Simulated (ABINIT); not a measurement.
# Quasiparticle gap of TlBr (Pm-3m) in ABINIT, part 3 of 3

Aim: the G0W0 gap of TlBr (Pm-3m) on PBE, step by step.

ABINIT 10.8.3; PBE and many-body steps on it, plane waves. Known limits of the many-body steps: not at the basis limit; no spin-orbit coupling; coarse k mesh.

So far. Step 4 (Empty states on the mesh, 4×4×4 mesh, 1172 bands): On this mesh the gap is 1.862 eV. Step 5 (Screening, 4×4×4 mesh, 486 bands, screening to 283 eV): Local fields lower ε∞ by 14 %. On a Γ-centred mesh this coarse the value itself is usually too large, while a short band sum pulls it down.

## Step 6: Self-energy, 4×4×4 mesh, 486 bands, screening to 283 eV

The self-energy is evaluated for the states that the input lists, and the levels follow from it, in one-shot runs by the linearised quasiparticle equation.

This step: G0W0 on PBE, plane waves, norm-conserving pseudopotentials.

run.abi

```
acell 3*1.0 Angstrom
rprim 
  3.980000000000 0.000000000000 0.000000000000
  0.000000000000 3.980000000000 0.000000000000
  0.000000000000 0.000000000000 3.980000000000
ntypat 2
znucl 81 35
natom 2
typat 1 2
xred 
  0.000000000000 0.000000000000 0.000000000000
  0.500000000000 0.500000000000 0.500000000000
pp_dirpath "pseudos"
pseudos "Tl.upf, Br.upf"
ecut 34
ngkpt 4 4 4
nshiftk 1
shiftk 0 0 0
kptopt 1
chksymbreak 0
istwfk *1
occopt 1
irdwfk 1
optdriver 4
nband 486
gwcalctyp 0
ecutsigx 34
symsigma 1
nkptgw 2
kptgw 
  0.5000000000 0.0000000000 0.0000000000
  0.0000000000 0.0000000000 0.0000000000
bdgw 
  17 22
  17 21
ecuteps 10.4
irdscr 1
ppmodel 1
indata_prefix "in"
outdata_prefix "out"
tmpdata_prefix "tmp"
```

Started as:

```bash
$ OMP_NUM_THREADS=1 mpirun -n 8 abinit run.abi > log
```

Numbers of over 12 decimals in the logs are rounded to 6 here.

Log:

```text
.Version 10.8.3 of ABINIT. v10.8.2 released Aug 2026.

 Symmetries : space group Pm -3 m (#221); Bravais cP (primitive cubic)
[... echo of the input left out ...]
== DATASET  1 ==================================================================
-   mpi_nproc: 8, omp_nthreads: 1 (-1 if OMP is not activated)

--- !DatasetInfo
iteration_state: {dtset: 1, }
dimensions: {natom: 2, nkpt: 10, mband: 486, nsppol: 1, nspinor: 1, nspden: 1, mpw: 4068, }
cutoff_energies: {ecut:  34.0, pawecutdg:  -1.0, }
electrons: {nelect:   3.80000000E+01, charge:   0.00000000E+00, occopt:   1.00000000E+00, tsmear:   1.00000000E-02, }

 SIGMA: Calculation of the GW corrections

 Based on a program developped by R.W. Godby, V. Olevano, G. Onida, and L. Reining.
 Incorporated in ABINIT by V. Olevano, G.-M. Rignanese, and M. Torrent.
.Using double precision arithmetic ; gwpc =  8

[... cell and pseudopotentials left out ...]
--------------------------------------------------------------------------------

 ==== K-mesh for the wavefunctions ====
 Number of points in the irreducible wedge :    10
[... list of points left out ...]
 Together with 48 symmetry operations and time-reversal symmetry
 yields    64 points in the full Brillouin Zone.

 ==== Q-mesh for screening function ====
 Number of points in the irreducible wedge :    10
[... list of points left out ...]
 Together with 48 symmetry operations and time-reversal symmetry
 yields    64 points in the full Brillouin Zone.

 vcoul_init : cutoff-mode = AUXILIARY_FUNCTION
 q-points for optical limit:   1
     1)      0.000010    0.000020    0.000030
 setmesh: FFT mesh size selected  =    40x   40x   40
          total number of points  =        64000

 Number of electrons calculated from density =   38.0000; Expected =   38.0000
 average of density, n =  0.089318
 r_s =    1.3878
 omega_plasma =   28.8287 [eV]

 === KS Band Gaps ===
  >>>> For spin  1
   Minimum direct gap =   1.8625 [eV], located at k-point      :   0.5000  0.0000  0.0000
   Fundamental gap    =   1.8625 [eV], Top of valence bands at :   0.5000  0.0000  0.0000
                                       Bottom of conduction at :   0.5000  0.0000  0.0000
 SIGMA fundamental parameters:
 PLASMON POLE MODEL  1
 number of plane-waves for SigmaX                 3959
 number of plane-waves for SigmaC and W            691
 number of plane-waves for wavefunctions          3959
 number of bands                                   486
 number of independent spin polarizations            1
 number of spinorial components                      1
 number of k-points in IBZ                          10
 number of q-points in IBZ                          10
 number of symmetry operations                      48
 number of k-points in BZ                           64
 number of q-points in BZ                           64
 number of frequencies for dSigma/dE                 9
 frequency step for dSigma/dE [eV]                0.25
 number of omega for Sigma on real axis              0
 max omega for Sigma on real axis  [eV]           0.00
 zcut for avoiding poles [eV]                     0.10

 EPSILON^-1 parameters (SCR file):
 dimension of the eps^-1 matrix on file            691
 dimension of the eps^-1 matrix used               691
 number of plane-waves for wavefunctions          3959
 number of bands                                   486
 number of q-points in IBZ                          10
 number of frequencies                               2
 number of real frequencies                          1
 number of imag frequencies                          1

 matrix elements of self-energy operator (all in [eV])

 Perturbative Calculation

--- !SelfEnergy_ee
iteration_state: {dtset: 1, }
kpoint     : [   0.500,    0.000,    0.000, ]
spin       : 1
KS_gap     :    1.862
QP_gap     :    3.572
Delta_QP_KS:    1.710
data: !SigmaeeData |
     Band     E0 <VxcDFT>   SigX SigC(E0)      Z dSigC/dE  Sig(E)    E-E0       E
       17   3.024 -14.779 -19.802   2.446   0.794  -0.259 -16.826  -2.048   0.976
       18   3.024 -14.779 -19.802   2.446   0.794  -0.259 -16.826  -2.048   0.976
       19   3.826 -14.940 -18.381   1.294   0.807  -0.240 -16.672  -1.732   2.094
       20   5.688  -9.447  -6.169  -3.306   0.832  -0.202  -9.470  -0.022   5.666
       21   9.598 -10.016  -5.523  -4.033   0.824  -0.213  -9.637   0.379   9.977
       22   9.598 -10.016  -5.523  -4.033   0.824  -0.213  -9.637   0.379   9.977

--- !SelfEnergy_ee
iteration_state: {dtset: 1, }
kpoint     : [   0.000,    0.000,    0.000, ]
spin       : 1
KS_gap     :    8.321
QP_gap     :   10.444
Delta_QP_KS:    2.124
data: !SigmaeeData |
     Band     E0 <VxcDFT>   SigX SigC(E0)      Z dSigC/dE  Sig(E)    E-E0       E
       17   2.525 -13.885 -18.874   2.484   0.793  -0.261 -15.872  -1.987   0.538
       18   2.525 -13.885 -18.874   2.484   0.793  -0.261 -15.872  -1.987   0.538
       19   2.525 -13.885 -18.874   2.484   0.793  -0.261 -15.872  -1.987   0.538
       20  10.846  -8.544  -4.214  -4.164   0.826  -0.210  -8.407   0.137  10.983
       21  10.846  -8.544  -4.214  -4.164   0.826  -0.210  -8.407   0.137  10.983

== END DATASET(S) ==============================================================
================================================================================

 -outvars: echo values of variables after computation  --------
           etotal      0.0000000000E+00
            nband         486
             nkpt          10
          spgroup         221
 [... the other variables as echoed above ...]

 Calculation completed.
```

It took 2.5 min on 8 MPI ranks of Intel Xeon 6975P-C (Granite Rapids), shared host; peak memory 6 GiB; 20 min of CPU time.

Numbers from this step:

```
G0W0 gap on the points computed              : 3.572 eV
starting gap on the mesh                     : 1.862 eV
k of the valence top                         : 0.5, 0, 0
k of the conduction bottom                   : 0.5, 0, 0
Z at the valence top                         : 0.807
Z at the conduction bottom                   : 0.832
least direct G0W0 gap on the computed points : 3.572 eV
```

The gap on the mesh goes from 1.86 eV to 3.57 eV, a correction of +1.71 eV.

Limits: finite bands, cutoff and mesh; no spin-orbit coupling; coarse k mesh. v1 is the top filled band, c1 the lowest empty one. Levels before and after the correction, in eV, zero at the valence-band top of each column:

```tsv
	conduction bottom	valence top
Kohn-Sham	1.86	0.00
G0W0	3.57	0.00
```

```tsv
	level	energy (eV)
Kohn-Sham	(0.5 0 0) v3-v2	-0.802
Kohn-Sham	(0.5 0 0) v1	0.000
Kohn-Sham	(0.5 0 0) c1	1.862
Kohn-Sham	(0.5 0 0) c2-c3	5.772
G0W0	(0.5 0 0) v3-v2	-1.118
G0W0	(0.5 0 0) v1	0.000
G0W0	(0.5 0 0) c1	3.572
G0W0	(0.5 0 0) c2-c3	7.883
```

## Step 7: Where the time went

Times are wall times on 8 MPI ranks of Intel Xeon 6975P-C (Granite Rapids), shared host, good to a factor of about two.

```tsv
step	time	share	memory (GiB)
ground state	8.2 s	2 %	0.68
bands along the symmetry lines	9.3 s	2 %	0.63
empty states on the mesh	66 s	13 %	7.9
screening	4.3 min	52 %	4.7
self-energy	2.5 min	31 %	6.0
```

## Step 8: Outcome

```
PBE gap              : 1.86 eV, direct
G0W0 gap on the mesh : 3.57 eV
GW settings          : 4×4×4 mesh, 486 bands, screening to 283 eV, Godby-Needs plasmon pole
known limits         : not at the basis limit; no spin-orbit coupling; coarse k mesh
```

**Reading.** G0W0 moves the gap on the mesh from 1.86 eV to 3.57 eV (+1.71 eV), with Z of 0.81 and 0.83 at the edges. Local fields lower the RPA ε∞ on this mesh from 7.55 to 6.53; a Γ-centred mesh this coarse tends to raise both, most where the direct gap is narrow, while a short band sum lowers them. Only 2 of the mesh's irreducible points were corrected, so a valley elsewhere could overtake. The dearest step here is «screening». Bands and cutoff are finite, so the gap is not at the basis limit. The miss can reach some tenths of an eV and take either sign; the mesh is an error of its own. In the G0W0 run levels were corrected at 2 k points alone, so a gap called «on the mesh» is the least over those, and an edge elsewhere would be missed. The 4×4×4 mesh is coarse for this cell, which bears on the long-range parts of exchange and screening. Where an edge is built on 6p states of lead, bismuth or thallium, scalar-relativistic gaps usually stand too wide, by a few tenths to over one eV. The many-body steps are scalar-relativistic: spin-orbit coupling is not in them.

[Paths, hosts, dates, memory and timing lines, banners, echoed tables and standing remarks are left out of the program output.]

[Logs are printed without paths, hosts, clocks, repeated set-up lines and the standing remarks that a program may print on its own settings, such as how far it seeks lower states.]

[Runs of the session that timed out or met a known fault of the program may be left out.]

[Hosts, paths, dates, database ids (printed as entryN), source tags and the programs' standing remarks are cut or masked in the printed files.]

[G0W0 gaps are taken among the corrected bands and points alone; a level outside them can change the order at an edge.]

[Where the unnamed code stands beside ABINIT at settings called matched, ABINIT's density can come from a denser mesh and the files from another edition; pairs whose starting gaps differed by over 0.03 eV were left out, so agreement reads better than it is.]
